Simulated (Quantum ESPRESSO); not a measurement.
# Monolayer CaHBr: surface electronic structure, part 5 of 7

Wanted: the bands by layer, the work function or ionisation potential, and valence spectra of monolayer CaHBr.

Quantum ESPRESSO 7.5; DFT, PBEsol, plane waves, ultrasoft GBRV pseudopotentials, scalar-relativistic (the session's first sound run).

So far. Step 2 (The crystal that the slab is cut from): At this level the gap is 3.57 eV on the k-mesh of the self-consistent run, which can miss the band edges.

## (7) Bands by layer

The bands are solved at chosen points on the fixed potential, and their plane-wave coefficients give each state's share by layer.

Input file bands.in:

```
&control
  calculation = 'bands'
  prefix = 'pes'
  outdir = './tmp'
  pseudo_dir = './pp'
  verbosity = 'high'
/
&system
  ibrav = 0
  nat = 6
  ntyp = 3
  ecutwfc = 40.0
  ecutrho = 200.0
  occupations = 'smearing'
  nbnd = 26
  smearing = 'fd'
  degauss = 0.00147
/
&electrons
  conv_thr = 3.6e-08
  mixing_beta = 0.3
  electron_maxstep = 120
  mixing_mode = 'local-TF'
  diago_full_acc = .true.
/
ATOMIC_SPECIES
Br 79.9040 br_pbesol_v1.4.uspp.F.UPF
Ca 40.0780 ca_pbesol_v1.uspp.F.UPF
H 1.0080 h_pbesol_v1.4.uspp.F.UPF
CELL_PARAMETERS angstrom
 3.732187340 0.000000000 0.000000000
 0.000000000 3.732187340 0.000000000
 0.000000000 0.000000000 20.221260000
ATOMIC_POSITIONS crystal
Br 0.500000000 0.000000000 0.629639580
Ca 0.000000000 0.500000000 0.562987530
H 0.500000000 0.500000000 0.500000000
H 0.000000000 0.000000000 0.500000000
Ca 0.500000000 0.000000000 0.437012470
Br 0.000000000 0.500000000 0.370360420
K_POINTS crystal
48
 0.50000000 0.50000000 0.00000000 1
 0.47500000 0.47500000 0.00000000 1
 0.45000000 0.45000000 0.00000000 1
 0.42500000 0.42500000 0.00000000 1
 0.40000000 0.40000000 0.00000000 1
 0.37500000 0.37500000 0.00000000 1
 ! [... 40 more points ...]
 0.50000000 0.42857143 0.00000000 1
 0.50000000 0.46428571 0.00000000 1
```

Launch:

```console
> OMP_NUM_THREADS=1 mpirun -n 4 pw.x -nk 4 -in bands.in > bands.out
```

What it wrote:

```text
[banner, memory and clock lines left out]
Program PWSCF v.7.5 starts

          URL

     Atomic positions and unit cell read from directory:
     ./tmp/pes.save/

     Message from routine setup:
     using ibrav=0 with symmetry is DISCOURAGED, use correct ibrav instead

     G-vector sticks info

     bravais-lattice index     =            0
     lattice parameter (alat)  =       7.0528  a.u.
     unit-cell volume          =    1900.7793 (a.u.)^3
     number of atoms/cell      =            6
     number of atomic types    =            3
     number of electrons       =        36.00
     number of Kohn-Sham states=           26
     kinetic-energy cutoff     =      40.0000  Ry
     charge density cutoff     =     200.0000  Ry
     Exchange-correlation= SLA  PW   PSX  PSC
                           (   1   4  10   8   0   0   0)

     celldm(1)=   7.052812  celldm(2)=   0.000000  celldm(3)=   0.000000
     celldm(4)=   0.000000  celldm(5)=   0.000000  celldm(6)=   0.000000

     crystal axes: (cart. coord. in units of alat)
               a(1) = (   1.000000   0.000000   0.000000 )
               a(2) = (   0.000000   1.000000   0.000000 )
               a(3) = (   0.000000   0.000000   5.418072 )

     reciprocal axes: (cart. coord. in units 2 pi/alat)
               b(1) = (  1.000000  0.000000  0.000000 )
               b(2) = (  0.000000  1.000000  0.000000 )
               b(3) = (  0.000000  0.000000  0.184567 )

     PseudoPot. # 1 for Br read from file:
     ./pp/br_pbesol_v1.4.uspp.F.UPF
     Pseudo is Ultrasoft + core correction, Zval =  7.0
     Generated by new atomic code, or converted to UPF format
     Using radial grid of  879 points,  6 beta functions with:
                l(1) =   0
                l(2) =   0
                l(3) =   1
                l(4) =   1
                l(5) =   2
                l(6) =   2
     Q(r) pseudized with  8 coefficients,  rinner =    1.200   1.200   1.200
                                                       1.200   1.200

     PseudoPot. # 2 for Ca read from file:
     ./pp/ca_pbesol_v1.uspp.F.UPF
     Pseudo is Ultrasoft + core correction, Zval = 10.0
     Generated by new atomic code, or converted to UPF format
     Using radial grid of  845 points,  6 beta functions with:
                l(1) =   0
                l(2) =   0
                l(3) =   1
                l(4) =   1
                l(5) =   2
                l(6) =   2
     Q(r) pseudized with  8 coefficients,  rinner =    1.500   1.500   1.500
                                                       1.500   1.500

     PseudoPot. # 3 for H  read from file:
     ./pp/h_pbesol_v1.4.uspp.F.UPF
     Pseudo is Ultrasoft, Zval =  1.0
     Generated by new atomic code, or converted to UPF format
     Using radial grid of  615 points,  2 beta functions with:
                l(1) =   0
                l(2) =   0
     Q(r) pseudized with  8 coefficients,  rinner =    0.700

     atomic species   valence    mass     pseudopotential
     Br                7.00    79.90400     Br( 1.00)
     Ca               10.00    40.07800     Ca( 1.00)
     H                 1.00     1.00800     H ( 1.00)

     16 Sym. Ops., with inversion, found ( 8 have fractional translation)

                                    s                        frac. trans.

      isym =  1     identity

 cryst.   s( 1) = (     1          0          0      )
                  (     0          1          0      )
                  (     0          0          1      )

 cart.    s( 1) = (  1.0000000  0.0000000  0.0000000 )
                  (  0.0000000  1.0000000  0.0000000 )
                  (  0.0000000  0.0000000  1.0000000 )

      isym =  2     180 deg rotation - cart. axis [0,0,1]

 cryst.   s( 2) = (    -1          0          0      )
                  (     0         -1          0      )
                  (     0          0          1      )

 cart.    s( 2) = ( -1.0000000  0.0000000  0.0000000 )
                  (  0.0000000 -1.0000000  0.0000000 )
                  (  0.0000000  0.0000000  1.0000000 )

      isym =  3     180 deg rotation - cart. axis [0,1,0]

 cryst.   s( 3) = (    -1          0          0      )    f =( -0.5000000 )
                  (     0          1          0      )       (  0.5000000 )
                  (     0          0         -1      )       (  0.0000000 )

 cart.    s( 3) = ( -1.0000000  0.0000000  0.0000000 )    f =( -0.5000000 )
                  (  0.0000000  1.0000000  0.0000000 )       (  0.5000000 )
                  (  0.0000000  0.0000000 -1.0000000 )       (  0.0000000 )

      isym =  4     180 deg rotation - cart. axis [1,0,0]

 cryst.   s( 4) = (     1          0          0      )    f =( -0.5000000 )
                  (     0         -1          0      )       ( -0.5000000 )
                  (     0          0         -1      )       (  0.0000000 )

 cart.    s( 4) = (  1.0000000  0.0000000  0.0000000 )    f =( -0.5000000 )
                  (  0.0000000 -1.0000000  0.0000000 )       ( -0.5000000 )
                  (  0.0000000  0.0000000 -1.0000000 )       (  0.0000000 )

      isym =  5     180 deg rotation - cart. axis [1,1,0]

 cryst.   s( 5) = (     0          1          0      )
                  (     1          0          0      )
                  (     0          0         -1      )

 cart.    s( 5) = (  0.0000000  1.0000000  0.0000000 )
                  (  1.0000000  0.0000000  0.0000000 )
                  (  0.0000000  0.0000000 -1.0000000 )

      isym =  6     180 deg rotation - cart. axis [1,-1,0]

 cryst.   s( 6) = (     0         -1          0      )
                  (    -1          0          0      )
                  (     0          0         -1      )

 cart.    s( 6) = (  0.0000000 -1.0000000  0.0000000 )
                  ( -1.0000000  0.0000000  0.0000000 )
                  (  0.0000000  0.0000000 -1.0000000 )

      isym =  7      90 deg rotation - cart. axis [0,0,-1]

 cryst.   s( 7) = (     0         -1          0      )    f =( -0.5000000 )
                  (     1          0          0      )       ( -0.5000000 )
                  (     0          0          1      )       (  0.0000000 )

 cart.    s( 7) = (  0.0000000  1.0000000  0.0000000 )    f =( -0.5000000 )
                  ( -1.0000000  0.0000000  0.0000000 )       ( -0.5000000 )
                  (  0.0000000  0.0000000  1.0000000 )       (  0.0000000 )

      isym =  8      90 deg rotation - cart. axis [0,0,1]

 cryst.   s( 8) = (     0          1          0      )    f =( -0.5000000 )
                  (    -1          0          0      )       (  0.5000000 )
                  (     0          0          1      )       (  0.0000000 )

[...]
k(    4) = (   0.4250000   0.4250000   0.0000000), wk =   0.0416667
        k(    5) = (   0.4000000   0.4000000   0.0000000), wk =   0.0416667
        k(    6) = (   0.3750000   0.3750000   0.0000000), wk =   0.0416667
        k(    7) = (   0.3500000   0.3500000   0.0000000), wk =   0.0416667
        k(    8) = (   0.3250000   0.3250000   0.0000000), wk =   0.0416667
        k(    9) = (   0.3000000   0.3000000   0.0000000), wk =   0.0416667
        k(   10) = (   0.2750000   0.2750000   0.0000000), wk =   0.0416667
        k(   11) = (   0.2500000   0.2500000   0.0000000), wk =   0.0416667
        k(   12) = (   0.2250000   0.2250000   0.0000000), wk =   0.0416667
        k(   13) = (   0.2000000   0.2000000   0.0000000), wk =   0.0416667
        k(   14) = (   0.1750000   0.1750000   0.0000000), wk =   0.0416667
        k(   15) = (   0.1500000   0.1500000   0.0000000), wk =   0.0416667
        k(   16) = (   0.1250000   0.1250000   0.0000000), wk =   0.0416667
[...]
cryst. coord.
[...]
k(   41) = (   0.5000000   0.2142857   0.0000000), wk =   0.0416667
        k(   42) = (   0.5000000   0.2500000   0.0000000), wk =   0.0416667
        k(   43) = (   0.5000000   0.2857143   0.0000000), wk =   0.0416667
        k(   44) = (   0.5000000   0.3214286   0.0000000), wk =   0.0416667
        k(   45) = (   0.5000000   0.3571429   0.0000000), wk =   0.0416667
        k(   46) = (   0.5000000   0.3928571   0.0000000), wk =   0.0416667
        k(   47) = (   0.5000000   0.4285714   0.0000000), wk =   0.0416667
        k(   48) = (   0.5000000   0.4642857   0.0000000), wk =   0.0416667

     Dense  grid:    90861 G-vectors     FFT dimensions: (  32,  32, 180)

     Smooth grid:    64865 G-vectors     FFT dimensions: (  30,  30, 160)

     Dynamical RAM for                 wfc:       3.22 MB

     Dynamical RAM for     wfc (w. buffer):       3.22 MB

     Dynamical RAM for           str. fact:       4.16 MB

     Dynamical RAM for           local pot:       0.00 MB

     Dynamical RAM for          nlocal pot:       9.42 MB

     Dynamical RAM for                qrad:       3.41 MB

     Dynamical RAM for          rho,v,vnew:       8.38 MB

     Dynamical RAM for           G-vectors:       5.69 MB

     Dynamical RAM for          h,s,v(r/c):       0.12 MB

     Dynamical RAM for          <psi|beta>:       0.03 MB

     Dynamical RAM for                 psi:       6.44 MB

     Dynamical RAM for                hpsi:       6.44 MB

     Dynamical RAM for                spsi:       6.44 MB

     Dynamical RAM for      wfcinit/wfcrot:       6.46 MB

     Dynamical RAM for           addusdens:      66.20 MB

     The potential is recalculated from file :
     ./tmp/pes.save/charge-density

     negative rho (up, down):  1.177E-04 0.000E+00
     Starting wfcs are   30 randomized atomic wfcs

     Band Structure Calculation
     Davidson diagonalization with overlap

     Computing kpt #:     1  of    12 on this pool

     Computing kpt #:     2  of    12 on this pool

     Computing kpt #:     3  of    12 on this pool

     Computing kpt #:     4  of    12 on this pool

     Computing kpt #:     5  of    12 on this pool

     Computing kpt #:     6  of    12 on this pool

     Computing kpt #:     7  of    12 on this pool

     Computing kpt #:     8  of    12 on this pool
     c_bands:  1 eigenvalues not converged

     Computing kpt #:     9  of    12 on this pool
     c_bands:  1 eigenvalues not converged

     Computing kpt #:    10  of    12 on this pool
     c_bands:  1 eigenvalues not converged

     Computing kpt #:    11  of    12 on this pool

     Computing kpt #:    12  of    12 on this pool

     ethr =  1.00E-10,  avg # of iterations = 98.4

     End of band structure calculation

          k = 0.5000 0.5000 0.0000 (  8132 PWs)   bands (ev):

   -40.5822 -40.5822 -21.8503 -21.8503 -21.7374 -21.7374 -21.7255 -21.7255
   -15.4139 -15.4139  -4.7542  -4.7542  -4.7495  -4.7495  -3.6739  -3.6739
    -3.2091  -3.2091   2.3126   2.3126   4.0153   4.0153   5.4619   5.4619
     5.5342   5.5342

          k = 0.4750 0.4750 0.0000 (  8124 PWs)   bands (ev):

   -40.5824 -40.5822 -21.8499 -21.8493 -21.7412 -21.7367 -21.7257 -21.7216
   -15.4156 -15.4154  -4.7519  -4.7473  -4.7472  -4.7423  -3.7012  -3.6720
    -3.2031  -3.1929   2.3254   2.3285   3.9808   4.0264   5.4244   5.4389
     5.4493   5.4656

          k = 0.4500 0.4500 0.0000 (  8136 PWs)   bands (ev):

   -40.5830 -40.5823 -21.8488 -21.8463 -21.7479 -21.7347 -21.7264 -21.7147
   -15.4205 -15.4199  -4.7453  -4.7395  -4.7267  -4.7206  -3.7744  -3.6670
    -3.1853  -3.1512   2.3613   2.3738   3.8905   4.0576   5.2164   5.2520
     5.3015   5.4617

          k = 0.4250 0.4250 0.0000 (  8156 PWs)   bands (ev):

   -40.5840 -40.5826 -21.8468 -21.8413 -21.7548 -21.7314 -21.7275 -21.7074
   -15.4288 -15.4274  -4.7361  -4.7245  -4.6926  -4.6845  -3.8774  -3.6611
    -3.1558  -3.0952   2.4136   2.4411   3.7718   4.1037   4.9641   5.0369
     5.1429   5.4593

          k = 0.4000 0.4000 0.0000 (  8124 PWs)   bands (ev):

   -40.5853 -40.5829 -21.8440 -21.8345 -21.7613 -21.7290 -21.7268 -21.7001
   -15.4406 -15.4383  -4.7280  -4.6997  -4.6453  -4.6344  -3.9946  -3.6572
    -3.1148  -3.0318   2.4745   2.5171   3.6504   4.1566   4.7450   4.8162
     4.9802   5.4559

          k = 0.3750 0.3750 0.0000 (  8124 PWs)   bands (ev):

   -40.5870 -40.5833 -21.8402 -21.8260 -21.7671 -21.7308 -21.7212 -21.6930
[...]
4.8140   5.4512

          k = 0.3500 0.3500 0.0000 (  8144 PWs)   bands (ev):

[...]
4.6439   5.4451

          k = 0.3250 0.3250 0.0000 (  8122 PWs)   bands (ev):

[...]
4.5512   5.4075

          k = 0.3000 0.3000 0.0000 (  8106 PWs)   bands (ev):

[...]
4.6431   5.2631

          k = 0.2750 0.2750 0.0000 (  8120 PWs)   bands (ev):

[...]
4.6695   5.2174

          k = 0.2500 0.2500 0.0000 (  8112 PWs)   bands (ev):

[...]
4.5214   5.0835

          k = 0.2250 0.2250 0.0000 (  8136 PWs)   bands (ev):

[...]
4.3484   4.9450

          k = 0.2000 0.2000 0.0000 (  8106 PWs)   bands (ev):

[...]
4.3301   4.8082

          k = 0.1750 0.1750 0.0000 (  8098 PWs)   bands (ev):

[...]
4.2962   4.6757

          k = 0.1500 0.1500 0.0000 (  8084 PWs)   bands (ev):

[...]
k = 0.1250 0.1250 0.0000 (  8080 PWs)   bands (ev):

[...]
k = 0.5000 0.2143 0.0000 (  8138 PWs)   bands (ev):

[...]
5.1846   5.1846

          k = 0.5000 0.2500 0.0000 (  8142 PWs)   bands (ev):

[...]
5.2075   5.2075

          k = 0.5000 0.2857 0.0000 (  8138 PWs)   bands (ev):

[...]
5.2280   5.2280

          k = 0.5000 0.3214 0.0000 (  8138 PWs)   bands (ev):

[...]
5.2597   5.2597

          k = 0.5000 0.3571 0.0000 (  8144 PWs)   bands (ev):

[...]
5.3058   5.3058

          k = 0.5000 0.3929 0.0000 (  8160 PWs)   bands (ev):

[...]
-15.4275 -15.4275  -4.8186  -4.8186  -4.6020  -4.6020  -3.7673  -3.7673
    -3.1257  -3.1257   2.4333   2.4333   3.9042   3.9042   4.9708   4.9708
     5.3625   5.3625

          k = 0.5000 0.4286 0.0000 (  8148 PWs)   bands (ev):

   -40.5827 -40.5827 -21.8479 -21.8479 -21.7423 -21.7423 -21.7192 -21.7192
   -15.4201 -15.4201  -4.7816  -4.7816  -4.6845  -4.6845  -3.7211  -3.7211
    -3.1675  -3.1675   2.3694   2.3694   3.9659   3.9659   5.2021   5.2021
     5.4181   5.4181

          k = 0.5000 0.4643 0.0000 (  8132 PWs)   bands (ev):

   -40.5823 -40.5823 -21.8496 -21.8496 -21.7392 -21.7392 -21.7234 -21.7234
   -15.4155 -15.4155  -4.7595  -4.7595  -4.7347  -4.7347  -3.6868  -3.6868
    -3.1978  -3.1978   2.3273   2.3273   4.0028   4.0028   5.4266   5.4266
     5.4548   5.4548

     XML data file, pseudopotentials, collected wavefunctions

                                        0.00s GPU  (    1291 calls)
```

The job ended after 60 s (4 MPI ranks of Arm Neoverse V2, shared host).

A(k,E), total over k along the path and E. Zero: valence-band maximum.

Ten even steps from '0' (0.05 eV⁻¹) to '9' (5.04 eV⁻¹), each cell a mean:
```
433466554454445677654454332334
122333446666665433556654444321
001234576666665554332223432100
344443334433334454444444334443
111000000122222211111110000111
000000000000000000000000000000
000000000000000000000000000000
000000000000000000000000000000
000000000000000000000000000000
000000000000000000000000000000
000000000000000000000000000000
000000001111111111000000000000
001123444445554555544433211100
555443222589997555566665444555
654333579742224532332235654556
334679863322222354333444466433
888764210000000012211111235788
111111221000000011234444432111
000000001222222211111110000000
000000000000000000000000000000
000000000000000000000000000000
000000000000000000000000000000
```
Columns: k along the path (Å⁻¹) from 0 to 2.87; rows upwards: E (eV) from -5.49 to 6.68.

A(k,E), top over k along the path and E. Zero: valence-band maximum.

Ten even steps from '0' (0.02 eV⁻¹) to '9' (2.35 eV⁻¹), each cell a mean:
```
332343333332223455433343222233
112222334444344322344432233211
000112344444443332211112221000
222221112222222333222222222222
000000000011111100000000000000
000000000000000000000000000000
000000000000000000000000000000
000000000000000000000000000000
000000000000000000000000000000
000000000000000000000000000000
000000000000000000000000000000
000000000000000000000000000000
000011222233333333333321110000
111211112489997555555654222211
443333479742224532222224643344
233578863322222354322333366432
998753110000000012211011135789
111111110000000001233334332111
000000000000000000011110000000
000000000000000000000000000000
000000000000000000000000000000
000000000000000000000000000000
```
Columns: k along the path (Å⁻¹) from 0 to 2.87; rows upwards: E (eV) from -5.49 to 6.68.

A(k,E), middle over k along the path and E. Zero: valence-band maximum.

Values in eV⁻¹, 12 rows by 16 columns, each cell a mean:
```
0.38 0.51 0.88 0.91 0.71 0.72 0.89 0.82 0.82 0.98 0.95 0.91 0.79 0.69 0.53 0.38
0.40 0.68 0.93 1.11 1.27 1.12 1.01 1.04 1.08 0.97 0.84 0.80 1.03 1.03 0.70 0.40
0.54 0.34 0.22 0.23 0.27 0.36 0.37 0.37 0.38 0.36 0.36 0.36 0.24 0.18 0.32 0.54
0.05 0.04 0.04 0.04 0.05 0.05 0.06 0.06 0.05 0.05 0.05 0.05 0.04 0.04 0.04 0.05
0.03 0.03 0.03 0.03 0.03 0.03 0.04 0.03 0.03 0.03 0.03 0.03 0.03 0.03 0.03 0.03
0.04 0.04 0.04 0.05 0.06 0.07 0.07 0.07 0.07 0.05 0.04 0.04 0.04 0.04 0.04 0.04
0.16 0.19 0.33 0.62 0.77 0.75 0.73 0.74 0.77 0.66 0.43 0.35 0.31 0.24 0.18 0.16
1.42 1.16 0.86 0.47 0.29 0.28 0.29 0.28 0.26 0.39 0.59 0.62 0.70 0.87 1.16 1.42
0.28 0.46 0.42 0.25 0.17 0.13 0.12 0.13 0.18 0.25 0.40 0.50 0.51 0.54 0.45 0.28
0.08 0.10 0.26 0.45 0.41 0.23 0.15 0.18 0.31 0.40 0.34 0.30 0.27 0.20 0.11 0.08
0.02 0.02 0.03 0.05 0.16 0.36 0.43 0.41 0.26 0.11 0.07 0.06 0.04 0.03 0.02 0.02
0.01 0.01 0.01 0.02 0.02 0.03 0.03 0.03 0.02 0.02 0.02 0.02 0.01 0.01 0.01 0.01
```
Columns: k along the path (Å⁻¹) from 0 to 2.87; rows upwards: E (eV) from -5.49 to 6.68.

Peaks of A(k,E) at the labelled points: for each region the eleven nearest the zero at most, each over 6 % of that point's highest, and the highest may be left out; weight and spread sum the levels within three half widths or 0.3 eV, so near peaks share levels. Peaks of the spectral function, the first 40 of 53 rows:

```tsv
point	weight on	E (eV)	A (1/eV)	weight near the peak	rms spread of levels (eV)
M	total	-2.45	6.525	4	0.002
M	total	-1.37	3.908	4	0.232
M	total	-0.93	3.807	4	0.232
M	total	4.61	3.264	2	0
M	total	6.31	3.348	2	0
M	top	-2.45	3.141	1.943	0.002
M	top	-1.37	1.543	0.989	0.14
M	top	4.61	0.81	0.491	0
M	top	6.31	1.322	0.802	0
M	middle	-2.45	0.244	0.115	0.002
M	middle	-0.91	2.928	2.023	0.145
M	middle	4.61	1.643	1.018	0
M	middle	6.31	0.704	0.397	0
Γ	total	-3.71	1.658	1	0
Γ	total	-1.99	1.826	1	0
Γ	total	-0.73	7.166	5	0.1
Γ	total	-0.03	2.316	2	0.245
Γ	total	4.11	1.857	1	0
Γ	total	4.83	2.154	1	0
Γ	total	5.67	5.758	4	0.097
Γ	total	6.45	2.853	2	0.108
Γ	top	-3.71	0.303	0.173	0
Γ	top	-1.99	0.808	0.447	0
Γ	top	-0.73	3.387	2.327	0.09
Γ	top	4.11	0.636	0.346	0
Γ	top	4.83	0.715	0.336	0
Γ	top	5.63	1.636	1.182	0.101
Γ	top	6.53	0.752	0.526	0.108
Γ	middle	-3.71	1.053	0.655	0
Γ	middle	-1.99	0.21	0.106	0
Γ	middle	-0.47	0.699	1.177	0.248
Γ	middle	-0.01	1.404	1.117	0.214
Γ	middle	4.11	0.578	0.308	0
Γ	middle	4.83	0.694	0.319	0
Γ	middle	5.69	2.455	1.591	0.072
Γ	middle	6.59	0.869	0.515	0.083
X	total	-3.17	3.283	2	0
X	total	-1.75	3.444	2	0
X	total	-0.63	4.905	4	0.115
X	total	4.71	3.378	2	0
```

States with weight above 0.08 nearest the zero at M of the zone, within the window kept, -3.7 to 6.7 eV (levels that the program groups as degenerate share a row):

```tsv
E (eV)	weight, total	weight, top	weight, middle
-2.46	2.00	0.97	0.07
-2.46	2.00	0.98	0.05
-1.38	2.00	0.89	0.22
-0.92	2.00	0.10	1.80
4.61	2.00	0.49	1.02
6.31	2.00	0.80	0.40
```

States with weight above 0.08 nearest the zero at Γ of the zone, within the window kept, -3.7 to 6.7 eV (levels that the program groups as degenerate share a row):

```tsv
E (eV)	weight, total	weight, top	weight, middle
-3.71	1.00	0.17	0.66
-2.00	1.00	0.45	0.11
-0.76	2.00	0.98	0.03
-0.74	2.00	0.99	0.03
-0.50	1.00	0.36	0.29
-0.01	1.00	0.09	0.83
4.09	1.00	0.35	0.31
4.81	1.00	0.34	0.32
5.46	1.00	0.42	0.16
5.64	1.00	0.46	0.04
```

States with weight above 0.08 nearest the zero at X of the zone, within the window kept, -3.7 to 6.7 eV (levels that the program groups as degenerate share a row):

```tsv
E (eV)	weight, total	weight, top	weight, middle
-3.17	2.00	0.82	0.36
-1.75	2.00	0.69	0.63
-0.72	2.00	0.98	0.05
-0.49	2.00	0.53	0.94
4.71	2.00	0.58	0.83
5.79	2.00	0.48	1.04
6.22	2.00	0.82	0.35
```

[end of part 5 of 7]

[Logs are printed without paths, hosts, clocks, repeated set-up lines and the standing remarks that a program may print on its own settings, such as how far it seeks lower states.]

[Hosts, paths, dates, database ids (printed as entryN), source tags and the programs' standing remarks are cut or masked in the printed files.]

[Maps of the electrostatic potential energy from the unnamed code leave out the sawtooth potential of an applied field or a dipole correction, so their vacuum need not be flat; work functions include it.]
